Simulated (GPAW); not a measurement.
An input for GPAW 26.7.0 (K2Se (Fm-3m)):

```python
import json
import numpy as np
from gpaw.mpi import world
from ase import Atoms
from gpaw import GPAW, PW, FermiDirac

atoms = Atoms(['K', 'K', 'Se'],
    cell=[[0.0000000000, 3.8380000000, 3.8380000000],
      [3.8380000000, 0.0000000000, 3.8380000000],
      [3.8380000000, 3.8380000000, 0.0000000000]],
    scaled_positions=[[0.2500000000, 0.2500000000, 0.2500000000],
      [0.7500000000, 0.7500000000, 0.7500000000],
      [0.0000000000, 0.0000000000, 0.0000000000]],
    pbc=(True, True, True))
calc = GPAW(mode=PW(450),
    xc='GLLBSC',
    kpts={'size': (6, 6, 6), 'gamma': True},
    occupations=FermiDirac(0.001),
    nbands=-7,
    convergence={'bands': -3},
    maxiter=120,
    txt='gllbsc.txt')
atoms.calc = calc
atoms.get_potential_energy()
homo, lumo = calc.get_homo_lumo()
response = calc.hamiltonian.xc.response
dxc_pot = response.calculate_discontinuity_potential(homo, lumo)
ks_gap, dxc = response.calculate_discontinuity(dxc_pot)
res = {'ks_gap': ks_gap, 'dxc': dxc}

if world.rank == 0:
    with open('result.json', 'w') as f:
        json.dump(res, f, default=lambda x: x.tolist())
```

```sh
mpirun -n 4 gpaw python run.py
```

The stored states that it reads are on a 6×6×6 mesh. The structure is cubic, space group Fm-3m (No. 225). The conventional cell has a = 7.676 Å, b = 7.676 Å, c = 7.676 Å, α = 90.00°, β = 90.00°, γ = 90.00°. Nearest to K lie 4 Se at 3.32 Å. Nearest to Se lie 8 K at 3.32 Å. Farther neighbours and most contacts between anions are not listed.

Q: How long will it take on 4 MPI ranks of Arm Neoverse V2, shared host, and how much memory?

It took 18 s; on shared hardware allow 8.8 s to 35 s. Peak host memory was 0.73 GiB.

[Paths, hosts, dates, memory and timing lines, banners, echoed tables and standing remarks are left out of the program output.]

[Logs are printed without paths, hosts, clocks, repeated set-up lines and the standing remarks that a program may print on its own settings, such as how far it seeks lower states.]

[Runs of the session that timed out or met a known fault of the program may be left out.]

[Hosts, paths, dates, database ids (printed as entryN), source tags and the programs' standing remarks are cut or masked in the printed files.]
